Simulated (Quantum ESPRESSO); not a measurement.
## Monolayer T-TiS2, strain +2 %: surface electronic structure

Aim: the bands that angle-resolved photoemission would see on monolayer T-TiS2, strain +2 %, and the vacuum level.

Program: Quantum ESPRESSO 7.5. Level of theory: DFT, PBEsol, plane waves, ultrasoft GBRV pseudopotentials, scalar-relativistic. Results are calculated unless marked as measured.

### Step 1. The structure

The cell holds 3 atoms: 2 S and 1 Ti. Its edges and angles: a = 3.480 Å, b = 3.480 Å, c = 17.848 Å, α = 90.0°, β = 90.0°, γ = 120.0°. It derives from TiS2. How the cell was made: sheets cut from a layered crystal; 1 sheet; biaxial strain (%): 2. Regions: L1, 1 atom (1 S); L2, 1 atom (1 Ti); L3, 1 atom (1 S). Vacuum lies along c.

### Step 2. Relaxing the atoms

The cut or typed positions aren't at rest, and spectra shift with geometry, so the relaxation comes first. A dispersion term is on.

The input, relax.in:

```
&control
  calculation = 'relax'
  prefix = 'pes'
  outdir = './tmp'
  pseudo_dir = './pp'
  tprnfor = .true.
  nstep = 45
  forc_conv_thr = 0.00117
/
&system
  ibrav = 0
  nat = 3
  ntyp = 2
  ecutwfc = 40.0
  ecutrho = 200.0
  occupations = 'smearing'
  nbnd = 20
  smearing = 'fd'
  degauss = 0.00147
  vdw_corr = 'dft-d3'
  dftd3_version = 4
/
&electrons
  conv_thr = 1.8e-08
  mixing_beta = 0.3
  electron_maxstep = 120
  mixing_mode = 'local-TF'
/
&ions
/
ATOMIC_SPECIES
S 32.0600 s_pbesol_v1.4.uspp.F.UPF
Ti 47.8670 ti_pbesol_v1.4.uspp.F.UPF
CELL_PARAMETERS angstrom
 3.480240000 0.000000000 0.000000000
 -1.740120000 3.013976252 0.000000000
 0.000000000 0.000000000 17.847500000
ATOMIC_POSITIONS crystal
S 0.333333333 0.666666667 0.579773077
Ti 0.000000000 0.000000000 0.500000000
S 0.666666667 0.333333333 0.420226923
K_POINTS automatic
6 6 1 0 0 0
```

Run with:

```console
$ OMP_NUM_THREADS=1 mpirun -n 4 pw.x -nk 4 -in relax.in > relax.out
```

What it wrote:

```text
Program PWSCF v.7.5 starts

     This program is part of the open-source Quantum ESPRESSO suite
     for quantum simulation of materials; please cite
         "P. Giannozzi et al., J. Phys.:Condens. Matter 21 395502 (2009);
         "P. Giannozzi et al., J. Phys.:Condens. Matter 29 465901 (2017);
         "P. Giannozzi et al., J. Chem. Phys. 152 154105 (2020);
          URL
     in publications or presentations arising from this work. More details at

     Parallel version (MPI & OpenMP), running on       4 processor cores
     Number of MPI processes:                 4
     Threads/MPI process:                     1

     MPI processes distributed on     1 nodes
     86357 MiB available memory on the printing compute node when the environment starts

     Current dimensions of program PWSCF are:
     Max number of different atomic species (ntypx) = 10
     Max number of k-points (npk) =  40000
     Max angular momentum in pseudopotentials (lmaxx) =  4
     Message from routine setup:
     using ibrav=0 with symmetry is DISCOURAGED, use correct ibrav instead

     K-points division:     npool     =       4
     Subspace diagonalization in iterative solution of the eigenvalue problem:
     a serial algorithm will be used

     G-vector sticks info
     --------------------
     sticks:   dense  smooth     PW     G-vecs:    dense   smooth      PW
     Sum         595     475    151                60385    43149    7221

     Using Slab Decomposition

     bravais-lattice index     =            0
     lattice parameter (alat)  =       6.5767  a.u.
     unit-cell volume          =    1263.3480 (a.u.)^3
     number of atoms/cell      =            3
     number of atomic types    =            2
     number of electrons       =        24.00
     number of Kohn-Sham states=           20
     kinetic-energy cutoff     =      40.0000  Ry
     charge density cutoff     =     200.0000  Ry
     scf convergence threshold =      1.8E-08
     mixing beta               =       0.3000
     number of iterations used =            8  local-TF  mixing
     energy convergence thresh.=      1.0E-04
     force convergence thresh. =      1.2E-03
     Exchange-correlation= SLA  PW   PSX  PSC
                           (   1   4  10   8   0   0   0)
     nstep                     =           45

     celldm(1)=   6.576700  celldm(2)=   0.000000  celldm(3)=   0.000000
     celldm(4)=   0.000000  celldm(5)=   0.000000  celldm(6)=   0.000000

     crystal axes: (cart. coord. in units of alat)
               a(1) = (   1.000000   0.000000   0.000000 )
               a(2) = (  -0.500000   0.866025   0.000000 )
               a(3) = (   0.000000   0.000000   5.128238 )

     reciprocal axes: (cart. coord. in units 2 pi/alat)
               b(1) = (  1.000000  0.577350 -0.000000 )
               b(2) = (  0.000000  1.154701  0.000000 )
               b(3) = (  0.000000 -0.000000  0.194999 )

     PseudoPot. # 1 for S  read from file:
     ./pp/s_pbesol_v1.4.uspp.F.UPF
     Pseudo is Ultrasoft + core correction, Zval =  6.0
     Generated by new atomic code, or converted to UPF format
     Using radial grid of  907 points,  6 beta functions with:
                l(1) =   0
                l(2) =   0
                l(3) =   1
                l(4) =   1
                l(5) =   2
                l(6) =   2
     Q(r) pseudized with  8 coefficients,  rinner =    1.300   1.300   1.300
                                                       1.300   1.300

     PseudoPot. # 2 for Ti read from file:
     ./pp/ti_pbesol_v1.4.uspp.F.UPF
     Pseudo is Ultrasoft + core correction, Zval = 12.0
     Generated by new atomic code, or converted to UPF format
     Using radial grid of  851 points,  6 beta functions with:
                l(1) =   0
                l(2) =   0
                l(3) =   1
                l(4) =   1
                l(5) =   2
                l(6) =   2
     Q(r) pseudized with  6 coefficients,  rinner =    1.000   1.000   1.000
                                                       1.000   1.000

     atomic species   valence    mass     pseudopotential
     S                 6.00    32.06000     S ( 1.00)
     Ti               12.00    47.86700     Ti( 1.00)

     12 Sym. Ops., with inversion, found

   Cartesian axes

     site n.     atom                  positions (alat units)
         1        S      tau(   1) = (  -0.0000000   0.5773503   2.9732145  )
         2        Ti     tau(   2) = (   0.0000000   0.0000000   2.5641191  )
         3        S      tau(   3) = (   0.5000000   0.2886751   2.1550238  )

     --------------------------------------------
     DFT-D3 Dispersion Correction (3-body terms):
     --------------------------------------------
       Reference C6 values for interpolation:

         atom   Coordination number   C6
         S          0.000           268.01
         S          0.995           261.99
         S          1.990           251.62
         Ti         0.000          2723.84
         Ti         1.830           604.00
         Ti         3.868           643.18

       Values used:

         atom   Coordination number  R0_AB[au]  C6      C8
         S          3.203            3.128    251.62  12327.25
         Ti         7.436            3.557    643.18  76289.64
         S          3.203            3.128    251.62  12327.25

         Molecular C6 ( Ry / a.u.^6 ) =      3232.09

     number of k points=     7  Fermi-Dirac smearing, width (Ry)=  0.0015
                       cart. coord. in units 2pi/alat
        k(    1) = (   0.0000000   0.0000000   0.0000000), wk =   0.0555556
        k(    2) = (   0.0000000   0.1924501   0.0000000), wk =   0.3333333
        k(    3) = (   0.0000000   0.3849002   0.0000000), wk =   0.3333333
        k(    4) = (   0.0000000  -0.5773503   0.0000000), wk =   0.1666667
        k(    5) = (   0.1666667   0.2886751   0.0000000), wk =   0.3333333
        k(    6) = (   0.1666667   0.4811252   0.0000000), wk =   0.6666667
        k(    7) = (   0.3333333   0.5773503   0.0000000), wk =   0.1111111

     Dense  grid:    60385 G-vectors     FFT dimensions: (  30,  30, 160)

     Smooth grid:    43149 G-vectors     FFT dimensions: (  27,  27, 135)

     Estimated max dynamical RAM per process >      92.60 MB

     Estimated total dynamical RAM >     326.18 MB

     Check: negative core charge=   -0.000001

     Initial potential from superposition of free atoms

     starting charge      22.9999, renormalised to      24.0000

     negative rho (up, down):  4.079E-03 0.000E+00
     Starting wfcs are   18 randomized atomic wfcs +    2 random wfcs

[...]
ewald contribution        =     229.49363261 Ry
     DFT-D3 Dispersion         =      -0.04315983 Ry

     convergence has been achieved in  12 iterations

[...]
Forces acting on atoms (cartesian axes, Ry/au):

     atom    1 type  1   force =     0.00000000   -0.00000000   -0.00398025
     atom    2 type  2   force =     0.00000000   -0.00000000    0.00000000
     atom    3 type  1   force =    -0.00000000   -0.00000000    0.00398025

     Total force =     0.005629     Total SCF correction =     0.000047
     Energy error            =      8.3E-04 Ry
     Gradient error          =      4.0E-03 Ry/Bohr

     number of scf cycles    =   4
     number of bfgs steps    =   3

     energy             old  =    -167.4955502243 Ry
     energy             new  =    -167.4963788792 Ry

     CASE: energy            _new < energy            _old

     new trust radius        =       0.0169802390 bohr
     new conv_thr            =       0.0000000006 Ry

ATOMIC_POSITIONS (crystal)
S                0.3333333330        0.6666666670        0.5762523627
Ti               0.0000000000        0.0000000000        0.5000000000
S                0.6666666670        0.3333333330        0.4237476373

     XML data file
     NEW-OLD atomic charge density approx. for the potential

     Check: negative core charge=   -0.000001

[...]
per-process dynamical memory:    54.2 Mb

     Self-consistent Calculation

[...]
total energy              =    -167.49644473 Ry
[...]
iteration #  4     ecut=    40.00 Ry     beta= 0.30
     Davidson diagonalization with overlap
     ethr =  1.27E-08,  avg # of iterations =  3.3

[...]
total cpu time spent up to now is       56.7 secs

     total energy              =    -167.49644551 Ry
     estimated scf accuracy    <       0.00000016 Ry

     iteration #  5     ecut=    40.00 Ry     beta= 0.30
     Davidson diagonalization with overlap
     ethr =  6.79E-10,  avg # of iterations =  3.7

     negative rho (up, down):  4.064E-03 0.000E+00

     total cpu time spent up to now is       58.0 secs

     total energy              =    -167.49644550 Ry
     estimated scf accuracy    <       0.00000012 Ry

     iteration #  6     ecut=    40.00 Ry     beta= 0.30
     Davidson diagonalization with overlap
     ethr =  4.90E-10,  avg # of iterations =  2.1

     negative rho (up, down):  4.064E-03 0.000E+00

     total cpu time spent up to now is       59.0 secs

     total energy              =    -167.49644551 Ry
     estimated scf accuracy    <       0.00000013 Ry

     iteration #  7     ecut=    40.00 Ry     beta= 0.30
     Davidson diagonalization with overlap
     ethr =  4.90E-10,  avg # of iterations =  1.0

     negative rho (up, down):  4.073E-03 0.000E+00

     total cpu time spent up to now is       59.9 secs

     total energy              =    -167.49644549 Ry
     estimated scf accuracy    <       0.00000006 Ry

     iteration #  8     ecut=    40.00 Ry     beta= 0.30
     Davidson diagonalization with overlap
     ethr =  2.56E-10,  avg # of iterations =  2.0

     negative rho (up, down):  4.091E-03 0.000E+00

     total cpu time spent up to now is       60.8 secs

     total energy              =    -167.49644549 Ry
     estimated scf accuracy    <       0.00000001 Ry

     iteration #  9     ecut=    40.00 Ry     beta= 0.30
     Davidson diagonalization with overlap
     ethr =  4.38E-11,  avg # of iterations =  3.3

     negative rho (up, down):  4.100E-03 0.000E+00

     total cpu time spent up to now is       61.8 secs

     total energy              =    -167.49644547 Ry
     estimated scf accuracy    <       0.00000005 Ry

     iteration # 10     ecut=    40.00 Ry     beta= 0.30
     Davidson diagonalization with overlap
     ethr =  4.38E-11,  avg # of iterations =  3.0

     negative rho (up, down):  4.104E-03 0.000E+00

     total cpu time spent up to now is       62.7 secs

     total energy              =    -167.49644548 Ry
     estimated scf accuracy    <          3.0E-09 Ry

     iteration # 11     ecut=    40.00 Ry     beta= 0.30
     Davidson diagonalization with overlap
     ethr =  1.25E-11,  avg # of iterations =  2.0

     negative rho (up, down):  4.108E-03 0.000E+00

     total cpu time spent up to now is       63.3 secs

     End of self-consistent calculation

          k = 0.0000 0.0000 0.0000 (  5503 PWs)   bands (ev):

[...]
1.9841   3.2420   3.6706   4.1305

          k = 0.0000 0.1925 0.0000 (  5431 PWs)   bands (ev):

[...]
1.7680   3.7343   4.1245   4.6999

          k = 0.0000 0.3849 0.0000 (  5388 PWs)   bands (ev):

[...]
1.7868   4.5660   5.1541   5.6243

          k = 0.0000-0.5774 0.0000 (  5366 PWs)   bands (ev):

   -59.2380 -35.6384 -35.5706 -35.5539 -13.7137 -13.5544  -6.8583  -5.6409
    -4.4945  -4.3943  -3.4872  -3.2642  -1.5392  -0.4162  -0.1140   1.9190
     2.2205   4.5475   4.8086   6.2597

          k = 0.1667 0.2887 0.0000 (  5375 PWs)   bands (ev):

   -59.2415 -35.5923 -35.5788 -35.5497 -14.3575 -13.6260  -5.7110  -5.4132
    -4.8552  -4.3372  -3.7278  -2.5922  -0.9704  -0.4354  -0.0303   1.1535
     1.5579   4.6320   4.8907   5.5760

          k = 0.1667 0.4811 0.0000 (  5395 PWs)   bands (ev):

   -59.2380 -35.6241 -35.5712 -35.5678 -13.7415 -13.5386  -6.3784  -5.7320
    -4.6628  -4.3990  -4.1023  -3.3928  -0.9783  -0.3353  -0.1738   1.2956
     2.0230   5.3024   5.9744   6.3128

          k = 0.3333 0.5774 0.0000 (  5412 PWs)   bands (ev):

   -59.2368 -35.6045 -35.6045 -35.5682 -13.5113 -13.5113  -5.8507  -5.8507
    -5.7224  -4.1984  -3.9727  -3.9727  -0.8575  -0.1761  -0.1761   1.4696
     1.4696   6.0339   6.6442   6.6442

     the Fermi energy is    -1.6761 ev

!    total energy              =    -167.49644548 Ry
     estimated scf accuracy    <          3.5E-10 Ry
     smearing contrib. (-TS)   =      -0.00000400 Ry
     internal energy E=F+TS    =    -167.49644148 Ry

     The total energy is F=E-TS. E is the sum of the following terms:
     one-electron contribution =    -725.79255517 Ry
     hartree contribution      =     362.49455769 Ry
     xc contribution           =     -34.50703823 Ry
     ewald contribution        =     230.35180872 Ry
     DFT-D3 Dispersion         =      -0.04321448 Ry

     convergence has been achieved in  11 iterations

     negative rho (up, down):  4.108E-03 0.000E+00

     Forces acting on atoms (cartesian axes, Ry/au):

     atom    1 type  1   force =    -0.00000000   -0.00000000    0.00006859
     atom    2 type  2   force =     0.00000000    0.00000000    0.00000000
     atom    3 type  1   force =     0.00000000    0.00000000   -0.00006859

     Total force =     0.000097     Total SCF correction =     0.000021
     SCF correction compared to forces is large: reduce conv_thr to get better values
     Energy error            =      6.7E-05 Ry
     Gradient error          =      6.9E-05 Ry/Bohr

     bfgs converged in   5 scf cycles and   4 bfgs steps
     (criteria: energy <  1.0E-04 Ry, force <  1.2E-03 Ry/Bohr)

     End of BFGS Geometry Optimization

     Final energy             =    -167.4964454785 Ry

     File ./tmp/pes.bfgs deleted, as requested
Begin final coordinates

ATOMIC_POSITIONS (crystal)
S                0.3333333330        0.6666666670        0.5762523627
Ti               0.0000000000        0.0000000000        0.5000000000
S                0.6666666670        0.3333333330        0.4237476373
End final coordinates

     XML data file, charge density, pseudopotentials, collected wavefunctions

     Called by init_run:

     Called by electrons:

     Called by c_bands:

     Called by *egterg:

     Called by h_psi:
                                        0.00s GPU  (     472 calls)

     General routines

     Parallel routines

=------------------------------------------------------------------------------=
   JOB DONE.
=------------------------------------------------------------------------------=
```

Run time: 64 s. Hardware: 4 MPI ranks of Intel Xeon at 2.70GHz, shared host; 4.3 min of CPU time.

Step by step:

```
step  energy less that of the first step (eV)  largest force (eV/Å)
   1                                   0.0000                0.6977
   2                                  -0.0179                0.5454
   3                                  -0.0324                0.3722
   4                                  -0.0437                0.1023
   5                                  -0.0446                0.0018
```

The atoms that moved most (Å):

| atom | dx | dy | dz | length |
| --- | --- | --- | --- | --- |
| S1 | 0.000 | 0.000 | -0.063 | 0.063 |
| S3 | 0.000 | 0.000 | 0.063 | 0.063 |

The relaxed structure:

```xyz
3
Lattice="3.4802 0.0000 0.0000 -1.7401 3.0140 0.0000 0.0000 0.0000 17.8475" Properties=species:S:1:pos:R:3
S     0.0000    2.0093   10.2847
Ti    0.0000    0.0000    8.9237
S     1.7401    1.0047    7.5628
```

A gap read on the k-mesh alone can miss the band edges.

This step gave:

| Property | Result |
| --- | --- |
| free energy | -2278.9052 eV |
| Fermi energy | -1.676 eV |
| gap on the k-mesh | 0.2657 eV |

The relaxation ends 15 meV an atom lower, with a largest force of 0.0018 eV/Å.

(Part 1 of 3 ends here.)

[Logs are printed without paths, hosts, clocks, repeated set-up lines and the standing remarks that a program may print on its own settings, such as how far it seeks lower states.]

[Hosts, paths, dates, database ids (printed as entryN), source tags and the programs' standing remarks are cut or masked in the printed files.]

[Maps of the electrostatic potential energy from the unnamed code leave out the sawtooth potential of an applied field or a dipole correction, so their vacuum need not be flat; work functions include it.]
